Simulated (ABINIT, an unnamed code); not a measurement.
# SnS2 (Berndtite-2T): G0W0 on several meshes in ABINIT, part 2 of 2

Aim: the GW shift of SnS2 (Berndtite-2T) against the k mesh.

ABINIT 10.8.3; PBE and many-body steps on it, plane waves. Known limits of the many-body steps: not at the basis limit; no spin-orbit coupling; coarse k mesh.

So far. Step 4 (3×3×4): The gap on the mesh goes from 1.73 eV to 2.75 eV, a correction of +1.02 eV. Step 5 (Empty states on the mesh, 3×3×2 mesh, 201 bands): On this mesh the gap is 1.903 eV.

The database entry behind the starting cell differs from later determinations by our own check (c about 0.5 % short), so it need not match the best structure at ambient conditions.

## (7) 3×3×2

This step: G0W0 on PBE, plane waves, norm-conserving pseudopotentials.

run.abi reads:

```
acell 3*1.0 Angstrom
rprim 
  3.639000000016 -0.000000000004 0.000000000000
  -1.819500000005 3.151466444388 0.000000000000
  0.000000000000 0.000000000000 5.868000000000
ntypat 2
znucl 50 16
natom 3
typat 1 2 2
xred 
  0.000000000000 0.000000000000 0.000000000000
  0.333333333333 0.666666666667 0.250000000000
  0.666666666667 0.333333333333 0.750000000000
pp_dirpath "pseudos"
pseudos "Sn.upf, S.upf"
ecut 38
ngkpt 3 3 2
nshiftk 1
shiftk 0 0 0
kptopt 1
chksymbreak 0
istwfk *1
occopt 1
irdwfk 1
optdriver 4
nband 193
gwcalctyp 0
ecutsigx 38
symsigma 1
nkptgw 2
kptgw 
  0.0000000000 0.0000000000 0.0000000000
  0.3333333333 0.0000000000 0.5000000000
bdgw 
  15 19
  16 19
ecuteps 6.5
irdscr 1
ppmodel 1
indata_prefix "in"
outdata_prefix "out"
tmpdata_prefix "tmp"
```

On the command line:

```
$ OMP_NUM_THREADS=1 mpirun -n 8 abinit run.abi > log
```

The log of the run:

```text
.Version 10.8.3 of ABINIT. v10.8.2 released Aug 2026.

 Symmetries : space group P-3 m 1 (#164); Bravais hP (primitive hexag.)
[... echo of the input left out ...]
== DATASET  1 ==================================================================
-   mpi_nproc: 8, omp_nthreads: 1 (-1 if OMP is not activated)

--- !DatasetInfo
iteration_state: {dtset: 1, }
dimensions: {natom: 3, nkpt: 6, mband: 193, nsppol: 1, nspinor: 1, nspden: 1, mpw: 5155, }
cutoff_energies: {ecut:  38.0, pawecutdg:  -1.0, }
electrons: {nelect:   3.40000000E+01, charge:   0.00000000E+00, occopt:   1.00000000E+00, tsmear:   1.00000000E-02, }

 SIGMA: Calculation of the GW corrections

 Based on a program developped by R.W. Godby, V. Olevano, G. Onida, and L. Reining.
 Incorporated in ABINIT by V. Olevano, G.-M. Rignanese, and M. Torrent.
.Using double precision arithmetic ; gwpc =  8

[... cell and pseudopotentials left out ...]
--------------------------------------------------------------------------------

 ==== K-mesh for the wavefunctions ====
 Number of points in the irreducible wedge :     6
[... list of points left out ...]
 Together with 12 symmetry operations and time-reversal symmetry
 yields    18 points in the full Brillouin Zone.

 ==== Q-mesh for screening function ====
 Number of points in the irreducible wedge :     6
[... list of points left out ...]
 Together with 12 symmetry operations and time-reversal symmetry
 yields    18 points in the full Brillouin Zone.

 vcoul_init : cutoff-mode = AUXILIARY_FUNCTION
 q-points for optical limit:   1
     1)      0.000010    0.000020    0.000030
 setmesh: FFT mesh size selected  =    36x   36x   64
          total number of points  =        82944

 Number of electrons calculated from density =   34.0000; Expected =   34.0000
[...]
number of omega for Sigma on real axis              0
 max omega for Sigma on real axis  [eV]           0.00
 zcut for avoiding poles [eV]                     0.10

 EPSILON^-1 parameters (SCR file):
 dimension of the eps^-1 matrix on file            373
 dimension of the eps^-1 matrix used               373
 number of plane-waves for wavefunctions          5155
 number of bands                                   193
 number of q-points in IBZ                           6
 number of frequencies                               2
 number of real frequencies                          1
 number of imag frequencies                          1

 matrix elements of self-energy operator (all in [eV])

 Perturbative Calculation

--- !SelfEnergy_ee
iteration_state: {dtset: 1, }
kpoint     : [   0.000,    0.000,    0.000, ]
spin       : 1
KS_gap     :    1.967
QP_gap     :    2.907
Delta_QP_KS:    0.940
data: !SigmaeeData |
     Band     E0 <VxcDFT>   SigX SigC(E0)      Z dSigC/dE  Sig(E)    E-E0       E
       15   4.476 -13.684 -16.341   1.958   0.770  -0.299 -14.222  -0.538   3.938
       16   4.476 -13.684 -16.341   1.958   0.770  -0.299 -14.222  -0.538   3.938
       17   4.862 -13.523 -16.120   1.855   0.772  -0.295 -14.095  -0.572   4.290
[...]
--- !SelfEnergy_ee
iteration_state: {dtset: 1, }
kpoint     : [   0.333,    0.000,    0.500, ]
spin       : 1
KS_gap     :    2.444
QP_gap     :    3.352
Delta_QP_KS:    0.908
data: !SigmaeeData |
     Band     E0 <VxcDFT>   SigX SigC(E0)      Z dSigC/dE  Sig(E)    E-E0       E
[...]
18   6.765 -12.867  -8.929  -3.504   0.795  -0.258 -12.522   0.345   7.110
       19   9.841 -11.001  -6.263  -4.386   0.804  -0.244 -10.717   0.284  10.125

== END DATASET(S) ==============================================================
================================================================================

 -outvars: echo values of variables after computation  --------
           etotal      0.0000000000E+00
            nband         193
             nkpt           6
          spgroup         164
 [... the other variables as echoed above ...]

 Calculation completed.
```

Numbers from this step:

```
G0W0 gap on the points computed              : 2.820 eV
starting gap on the mesh                     : 1.903 eV
k of the valence top                         : 0, 0, 0
k of the conduction bottom                   : 0.3333, 0, 0.5
Z at the valence top                         : 0.772
Z at the conduction bottom                   : 0.795
least direct G0W0 gap on the computed points : 2.906 eV
```

Against G0W0 in ABINIT (3×3×4 mesh, 193 bands, screening to 176.9 eV, Godby-Needs plasmon pole), the gap moves by +0.070 eV.

## (8) Empty states on the mesh, 6×6×4 mesh, 201 bands

This step: DFT, PBE, plane waves, norm-conserving pseudopotentials.

Edit run.abi of step 7 so:

```diff
@@ -16,3 +16,3 @@
 ecut 38
-ngkpt 3 3 2
+ngkpt 6 6 4
 nshiftk 1
@@ -21,20 +21,10 @@
 chksymbreak 0
+irdden 1
 istwfk *1
+nband 201
+prtvol 0
+optdriver 6
+gwr_task "HDIAGO"
+paral_kgb 0
 occopt 1
-irdwfk 1
-optdriver 4
-nband 193
-gwcalctyp 0
-ecutsigx 38
-symsigma 1
-nkptgw 2
-kptgw 
-  0.0000000000 0.0000000000 0.0000000000
-  0.3333333333 0.0000000000 0.5000000000
-bdgw 
-  15 19
-  16 19
-ecuteps 6.5
-irdscr 1
-ppmodel 1
 indata_prefix "in"
```

The log of the run:

```text
[banner, memory and clock lines left out]
.Version 10.8.3 of ABINIT. v10.8.2 released Aug 2026.

 Symmetries : space group P-3 m 1 (#164); Bravais hP (primitive hexag.)
[... echo of the input left out ...]
== DATASET  1 ==================================================================
-   mpi_nproc: 8, omp_nthreads: 1 (-1 if OMP is not activated)

--- !DatasetInfo
iteration_state: {dtset: 1, }
dimensions: {natom: 3, nkpt: 24, mband: 201, nsppol: 1, nspinor: 1, nspden: 1, mpw: 5155, }
cutoff_energies: {ecut:  38.0, pawecutdg:  -1.0, }
[...]
Integrated=    3.4000E+01

 === KS gaps after direct diagonalization ===
 Indirect band gap semiconductor
 Fundamental gap:     1.461 (eV)
   VBM:     4.862 (eV) at k: [ 0.0000E+00,  0.0000E+00,  0.0000E+00]
   CBM:     6.322 (eV) at k: [ 5.0000E-01,  0.0000E+00,  2.5000E-01]
 Direct gap:         1.946 (eV) at k: [ 5.0000E-01,  0.0000E+00,  2.5000E-01]

== END DATASET(S) ==============================================================

 -outvars: echo values of variables after computation  --------
           etotal      0.0000000000E+00
            nband         201
             nkpt          24
          spgroup         164
 [... the other variables as echoed above ...]

 Calculation completed.
```

This step gave:

| Property | Result |
| --- | --- |
| gap | 1.461 eV |
| k of the valence top | 0, 0, 0 |
| k of the conduction bottom | 0.5, 0, 0.25 |
| least direct gap | 1.946 eV |
| k points computed | 24 |
| lowest point of the top converged band, above the valence top | 99.2202 eV |

On this mesh the gap is 1.461 eV.

## (9) Screening, 6×6×4 mesh, 193 bands, screening to 176.9 eV

This step: RPA screening on PBE, plane waves, norm-conserving pseudopotentials.

Edit run.abi of step 8 so:

```diff
@@ -21,10 +21,11 @@
 chksymbreak 0
-irdden 1
 istwfk *1
-nband 201
-prtvol 0
-optdriver 6
-gwr_task "HDIAGO"
-paral_kgb 0
 occopt 1
+irdwfk 1
+optdriver 3
+nband 193
+ecuteps 6.5
+inclvkb 2
+awtr 1
+symchi 1
 indata_prefix "in"
```

The log of the run:

```text
.Version 10.8.3 of ABINIT. v10.8.2 released Aug 2026.

 Symmetries : space group P-3 m 1 (#164); Bravais hP (primitive hexag.)
[... echo of the input left out ...]
== DATASET  1 ==================================================================
-   mpi_nproc: 8, omp_nthreads: 1 (-1 if OMP is not activated)

--- !DatasetInfo
iteration_state: {dtset: 1, }
dimensions: {natom: 3, nkpt: 24, mband: 193, nsppol: 1, nspinor: 1, nspden: 1, mpw: 5155, }
cutoff_energies: {ecut:  38.0, pawecutdg:  -1.0, }
[...]
--------------------------------------------------------------------------------
[... chi0 elements left out ...]
 For q-point:  0.000010 0.000020 0.000030
  dielectric constant =   7.7190
  dielectric constant without local fields =   9.2162

  Average fulfillment of the sum rule on Im[epsilon] for q-point    1 :     74.97  [%]
[... wings left out ...]
  q-point number  2        q = ( 0.166667, 0.000000, 0.000000) [r.l.u.]
--------------------------------------------------------------------------------
[... chi0 elements left out ...]
  Average fulfillment of the sum rule on Im[epsilon] for q-point    2 :     83.20  [%]

 [... 22 further q-points ...]
```

Numbers from this step:

| Property | Result |
| --- | --- |
| ε∞ with local fields, on this mesh, along the program's q direction | 7.719 |
| the same without local fields | 9.216 |
| plasma frequency | 26.39 eV |
| plane waves in the screening matrix | 373 |

## (10) 6×6×4

This step: G0W0 on PBE, plane waves, norm-conserving pseudopotentials.

Edit run.abi of step 9 so:

```diff
@@ -24,8 +24,17 @@
 irdwfk 1
-optdriver 3
+optdriver 4
 nband 193
+gwcalctyp 0
+ecutsigx 38
+symsigma 1
+nkptgw 2
+kptgw 
+  0.0000000000 0.0000000000 0.0000000000
+  0.5000000000 0.0000000000 0.2500000000
+bdgw 
+  15 19
+  16 19
 ecuteps 6.5
-inclvkb 2
-awtr 1
-symchi 1
+irdscr 1
+ppmodel 1
 indata_prefix "in"
```

The log of the run:

```text
.Version 10.8.3 of ABINIT. v10.8.2 released Aug 2026.

 Symmetries : space group P-3 m 1 (#164); Bravais hP (primitive hexag.)
[... echo of the input left out ...]
== DATASET  1 ==================================================================
-   mpi_nproc: 8, omp_nthreads: 1 (-1 if OMP is not activated)

--- !DatasetInfo
iteration_state: {dtset: 1, }
dimensions: {natom: 3, nkpt: 24, mband: 193, nsppol: 1, nspinor: 1, nspden: 1, mpw: 5155, }
cutoff_energies: {ecut:  38.0, pawecutdg:  -1.0, }
[...]
Band     E0 <VxcDFT>   SigX SigC(E0)      Z dSigC/dE  Sig(E)    E-E0       E
[...]
18   6.322 -12.610  -9.082  -3.227   0.797  -0.255 -12.370   0.240   6.562
       19   9.433 -10.772  -6.336  -4.185   0.805  -0.242 -10.570   0.202   9.635

== END DATASET(S) ==============================================================
================================================================================

 -outvars: echo values of variables after computation  --------
           etotal      0.0000000000E+00
            nband         193
             nkpt          24
          spgroup         164
 [... the other variables as echoed above ...]

 Calculation completed.
```

This step gave:

```yaml
g0w0_gap_on_the_points_computed: 2.466 eV
starting_gap_on_the_mesh: 1.461 eV
k_of_the_valence_top: 0, 0, 0
k_of_the_conduction_bottom: 0.5, 0, 0.25
least_direct_g0w0_gap_on_the_computed_points: 2.902 eV
```

Against G0W0 in ABINIT (3×3×4 mesh, 193 bands, screening to 176.9 eV, Godby-Needs plasmon pole), the gap moves by −0.284 eV.

## (11) Side by side

| run | mesh | bands | screening cutoff (eV) | DFT gap (eV) | gap on the mesh (eV) | direct (eV) | ε∞ used |
| --- | --- | --- | --- | --- | --- | --- | --- |
| 3×3×4 | 3×3×4 | 193 | 176.9 | 1.733 | 2.750 | 2.989 | 10.85 |
| 3×3×2 | 3×3×2 | 193 | 176.9 | 1.903 | 2.820 | 2.906 | 11.04 |
| 6×6×4 | 6×6×4 | 193 | 176.9 | 1.461 | 2.466 | 2.902 | 7.72 |

## (12) Outcome

```
3×3×4        : 2.750 eV
3×3×2        : 2.820 eV
6×6×4        : 2.466 eV
known limits : not at the basis limit; no spin-orbit coupling; coarse k mesh
```

What this shows: 3×3×2: +0.070 eV against 3×3×4, +0.171 eV of it in the start. 6×6×4: −0.284 eV against 3×3×4, −0.272 eV of it in the start. Bands and cutoff are finite, so the gap is not at the basis limit. The miss can reach some tenths of an eV and take either sign; the mesh is an error of its own. In the G0W0 runs levels were corrected at 2 k points alone, so a gap called «on the mesh» is the least over those, and an edge elsewhere would be missed. A denser mesh or path gives a starting gap of 1.42 eV: the GW mesh misses a band edge, so its gaps are not the fundamental one. The 3×3×4 mesh is coarse for this cell, which bears on the long-range parts of exchange and screening. The many-body steps are scalar-relativistic: spin-orbit coupling is not in them.

[Paths, hosts, dates, memory and timing lines, banners, echoed tables and standing remarks are left out of the program output.]

[Logs are printed without paths, hosts, clocks, repeated set-up lines and the standing remarks that a program may print on its own settings, such as how far it seeks lower states.]

[Runs of the session that timed out or met a known fault of the program may be left out.]

[Hosts, paths, dates, database ids (printed as entryN), source tags and the programs' standing remarks are cut or masked in the printed files.]

[G0W0 gaps are taken among the corrected bands and points alone; a level outside them can change the order at an edge.]

[Where the unnamed code stands beside ABINIT at settings called matched, ABINIT's density can come from a denser mesh and the files from another edition; pairs whose starting gaps differed by over 0.03 eV were left out, so agreement reads better than it is.]
